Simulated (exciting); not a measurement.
# Core excitons at the S K edge of LaSF

How far do the exchange and direct terms reshape the S K edge of LaSF?

Calculated with exciting sodium; X-ray absorption, core-level Bethe-Salpeter equation, exchange and statically screened direct term, Tamm-Dancoff, all-electron LAPW+lo LDA.

**1. Set-up**

It takes space group P4/nmm (No. 129, tetragonal). Conventional cell: a = 4.044 Å, b = 4.044 Å, c = 7.004 Å, α = 90.00°, β = 90.00°, γ = 90.00°. Nearest to La lie 4 F at 2.59 Å and 5 S at 2.94 to 2.98 Å. S has 5 La at 2.94 to 2.98 Å nearest. Nearest to F lie 4 La at 2.59 Å. Farther neighbours and most contacts between anions are not listed.

Coordinates:

```xyz
6
Lattice="4.0438 0.0000 0.0000 0.0000 4.0438 0.0000 0.0000 0.0000 7.0041" Properties=species:S:1:pos:R:3 pbc="T T T"
La    0.0000    2.0219    5.3928
La    2.0219    0.0000    1.6113
S     0.0000    2.0219    2.4486
S     2.0219    0.0000    4.5555
F     2.0219    2.0219    0.0000
F     0.0000    0.0000    0.0000
```

Differences between curves are given as r.m.s. difference over r.m.s. height.

**2. The self-consistent potential**

The species files are the program's own, with muffin-tin radii set in the input.

input.xml

```
<input>
  <title>LaSF</title>
  <structure speciespath="." autormt="false" epslat="1.0e-5">
    <crystal>
      <basevect>7.6416745014 0.0000000000 0.0000000000</basevect>
      <basevect>0.0000000000 7.6416745014 0.0000000000</basevect>
      <basevect>0.0000000000 0.0000000000 13.2358307471</basevect>
    </crystal>
    <species speciesfile="La.xml" rmt="2.464">
      <atom coord="0.0000000000 0.5000000000 0.7699500000"/>
      <atom coord="0.5000000000 0.0000000000 0.2300500000"/>
    </species>
    <species speciesfile="S.xml" rmt="2.300">
      <atom coord="0.0000000000 0.5000000000 0.3496000000"/>
      <atom coord="0.5000000000 0.0000000000 0.6504000000"/>
    </species>
    <species speciesfile="F.xml" rmt="2.275">
      <atom coord="0.5000000000 0.5000000000 0.0000000000"/>
      <atom coord="0.0000000000 0.0000000000 0.0000000000"/>
    </species>
  </structure>
  <groundstate do="fromscratch" xctype="LDA_PW" ngridk="4 4 2" rgkmax="7" gmaxvr="14" nempty="8" swidth="0.001" maxscl="100" epsengy="1e-5"/>
</input>
```

The run is started by

```bash
OMP_NUM_THREADS=1 mpirun -n 4 exciting
```

The program printed:

```text
EXCITING SODIUM started
********************************************************************************
* Ground-state run starting from atomic densities                              *
********************************************************************************
+ Starting initialization                                                      +
 Lattice vectors (cartesian) :
      7.6416745014      0.0000000000      0.0000000000
      0.0000000000      7.6416745014      0.0000000000
      0.0000000000      0.0000000000     13.2358307471
 Reciprocal lattice vectors (cartesian) :
      0.8222262419      0.0000000000      0.0000000000
      0.0000000000      0.8222262419      0.0000000000
      0.0000000000      0.0000000000      0.4747103093
 Unit cell volume                           :     772.9088405021
 Brillouin zone volume                      :       0.3209307495
 Species :    1 (La)
     parameters loaded from                 :    La.xml
     name                                   :    lanthanum
     nuclear charge                         :     -57.00000000
     electronic charge                      :      57.00000000
     atomic mass                            :  253209.23640000
     muffin-tin radius                      :       2.46400000
     # of radial points in muffin-tin       :     600
     atomic positions (lattice) :
       1 :   0.00000000  0.00000000  0.00000000
       2 :   0.50000000  0.50000000  0.46010000
 Species :    2 (S)
     parameters loaded from                 :    S.xml
     name                                   :    sulphur
     nuclear charge                         :     -16.00000000
     electronic charge                      :      16.00000000
     atomic mass                            :   58452.74216000
     muffin-tin radius                      :       2.30000000
     # of radial points in muffin-tin       :     300
     atomic positions (lattice) :
       1 :   0.00000000  0.00000000  0.57965000
       2 :   0.50000000  0.50000000  0.88045000
 Species :    3 (F)
     parameters loaded from                 :    F.xml
     name                                   :    fluorine
     nuclear charge                         :      -9.00000000
     electronic charge                      :       9.00000000
     atomic mass                            :   34631.97043000
     muffin-tin radius                      :       2.27500000
     # of radial points in muffin-tin       :     250
     atomic positions (lattice) :
       1 :   0.50000000  0.00000000  0.23005000
       2 :   0.00000000  0.50000000  0.23005000
 Total number of atoms per unit cell        :       6
 Spin treatment                             :    spin-unpolarised
 Number of Bravais lattice symmetries       :      16
 Number of crystal symmetries               :      16
 k-point grid                               :       4    4    2
 Total number of k-points                   :      12
 k-point set is reduced with crystal symmetries
 R^MT_min * |G+k|_max (rgkmax)              :       7.00000000
 Species with R^MT_min                      :       3 (F)
 Maximum |G+k| for APW functions            :       3.07692308
 Maximum |G| for potential and density      :      14.00000000
 G-vector grid sizes                        :      36    36    60
 Total number of G-vectors                  :   35599
 Maximum angular momentum used for
     APW functions                          :       8
     computing H and O matrix elements      :       8
     potential and density                  :       8
     inner part of muffin-tin               :       2
 Total nuclear charge                       :    -164.00000000
 Total electronic charge                    :     164.00000000
 Total core charge                          :     116.00000000
 Total valence charge                       :      48.00000000
 Number of empty states                     :       8
 Total number of valence states             :      33
 Maximum Hamiltonian size                   :     437
 Maximum number of plane-waves              :     393
 Total number of local-orbitals             :      44
 Exchange-correlation type                  :       3
     Perdew-Wang, Phys. Rev. B 45, 13244 (1992)
 Smearing scheme                            :    Gaussian
 Smearing width                             :       0.00100000
 Using multisecant Broyden potential mixing
+ Ending initialization                                                        +
********************************************************************************
* Groundstate module started                                                   *
********************************************************************************
 Output level for this task is set to normal
+ Self-consistent loop started                                                 +
 Density and potential initialised from atomic data
+ SCF iteration number :    1                                                  +
 Total energy                               :    -17975.48131212
 _______________________________________________________________
 Fermi energy                               :         0.22535473
 Kinetic energy                             :     19170.39536283
 Coulomb energy                             :    -36681.45888746
 Exchange energy                            :      -449.54802905
 Correlation energy                         :       -14.86975844
 DOS at Fermi energy (states/Ha/cell)       :         0.00000000
 Electron charges :
     core                                   :       116.00000000
     core leakage                           :         0.00279456
     valence                                :        48.00000000
     interstitial                           :         7.67402226
     charge in muffin-tin spheres :
                  atom     1    La          :        53.50804069
                  atom     2    La          :        53.50804069
                  atom     3     S          :        15.09626049
                  atom     4     S          :        15.09626049
                  atom     5     F          :         9.55868770
                  atom     6     F          :         9.55868770
     total charge in muffin-tins            :       156.32597774
     total charge                           :       164.00000000
 Estimated fundamental gap                  :         0.07828940
        valence-band maximum at    1      0.0000  0.0000  0.0000
     conduction-band minimum at    1      0.0000  0.0000  0.0000
[... further iterations ...]
| Convergence targets achieved. Performing final SCF iteration                 +
 Total energy                               :    -17977.78816524
 _______________________________________________________________
 Fermi energy                               :         0.23900630
 Kinetic energy                             :     19165.93262049
 Coulomb energy                             :    -36679.73024254
 Exchange energy                            :      -449.13805210
 Correlation energy                         :       -14.85249110
 DOS at Fermi energy (states/Ha/cell)       :         0.00000000
 Electron charges :
     core                                   :       116.00000000
     core leakage                           :         0.00279450
     valence                                :        48.00000000
     interstitial                           :         8.11641896
     charge in muffin-tin spheres :
                  atom     1    La          :        53.68010558
                  atom     2    La          :        53.68010558
                  atom     3     S          :        14.85509643
                  atom     4     S          :        14.85509643
                  atom     5     F          :         9.40658852
                  atom     6     F          :         9.40658852
     total charge in muffin-tins            :       155.88358104
     total charge                           :       164.00000000
 Estimated fundamental gap                  :         0.04893883
        valence-band maximum at    1      0.0000  0.0000  0.0000
     conduction-band minimum at    1      0.0000  0.0000  0.0000
+ Self-consistent loop stopped                                                 +
 STATE.OUT is written
********************************************************************************
* Groundstate module stopped                                                   *
********************************************************************************
 Total time spent (seconds)                 :        44.41
| EXCITING SODIUM stopped                                                      =
```

Run time: 45 s. Hardware: 4 MPI ranks of Arm Neoverse V1, shared host.

The mesh shows a gap of 1.33 eV. Core levels (Dirac, from the valence top):

| atom | level | energy (eV) |
| --- | --- | --- |
| S | 1s1/2 | -2388.6 |
| S | 2s1/2 | -202.6 |
| S | 2p1/2 | -149.1 |
| S | 2p3/2 | -147.8 |

**3. A richer basis for the empty states**

Each species file gets more local orbitals, built from u and its energy derivative at 0.15 Ha and u at 0.9 Ha.

input.xml is that of step 2.

SPECIES.xml, added lines

```
<lo l="L">  <!-- L = 0, 1, 2, and 3 from Cs on -->
  <wf matchingOrder="0" trialEnergy="0.1500" searchE="false"/>
  <wf matchingOrder="1" trialEnergy="0.1500" searchE="false"/>
  <wf matchingOrder="0" trialEnergy="0.9000" searchE="false"/>
</lo>
```

The run is started by

```bash
OMP_NUM_THREADS=1 mpirun -n 4 exciting
```

The program printed:

```text
EXCITING SODIUM started
********************************************************************************
* Ground-state run starting from atomic densities                              *
********************************************************************************
+ Starting initialization                                                      +
[... lattice and species ...]
 Spin treatment                             :    spin-unpolarised
 Number of Bravais lattice symmetries       :      16
[...]
valence-band maximum at    1      0.0000  0.0000  0.0000
     conduction-band minimum at    1      0.0000  0.0000  0.0000
+ Self-consistent loop stopped                                                 +
 STATE.OUT is written
********************************************************************************
* Groundstate module stopped                                                   *
********************************************************************************
 Total time spent (seconds)                 :        52.16
| EXCITING SODIUM stopped                                                      =
[key lines of the parts left out:]
Total energy                               :    -17977.79181428
Fermi energy                               :         0.23922513
```

Elapsed: 54 s, on 4 MPI ranks.

Against the first ground state the total energy moves by -17 meV an atom and the gap by 0.00 eV.

[end of part 1 of 3]

[Banner, clock and machine lines of the logs are left out without a mark of their own.]

[Logs are printed without paths, hosts, clocks, repeated set-up lines and the standing remarks that a program may print on its own settings, such as how far it seeks lower states.]

[Hosts, paths, dates, database ids (printed as entryN), source tags and the programs' standing remarks are cut or masked in the printed files.]
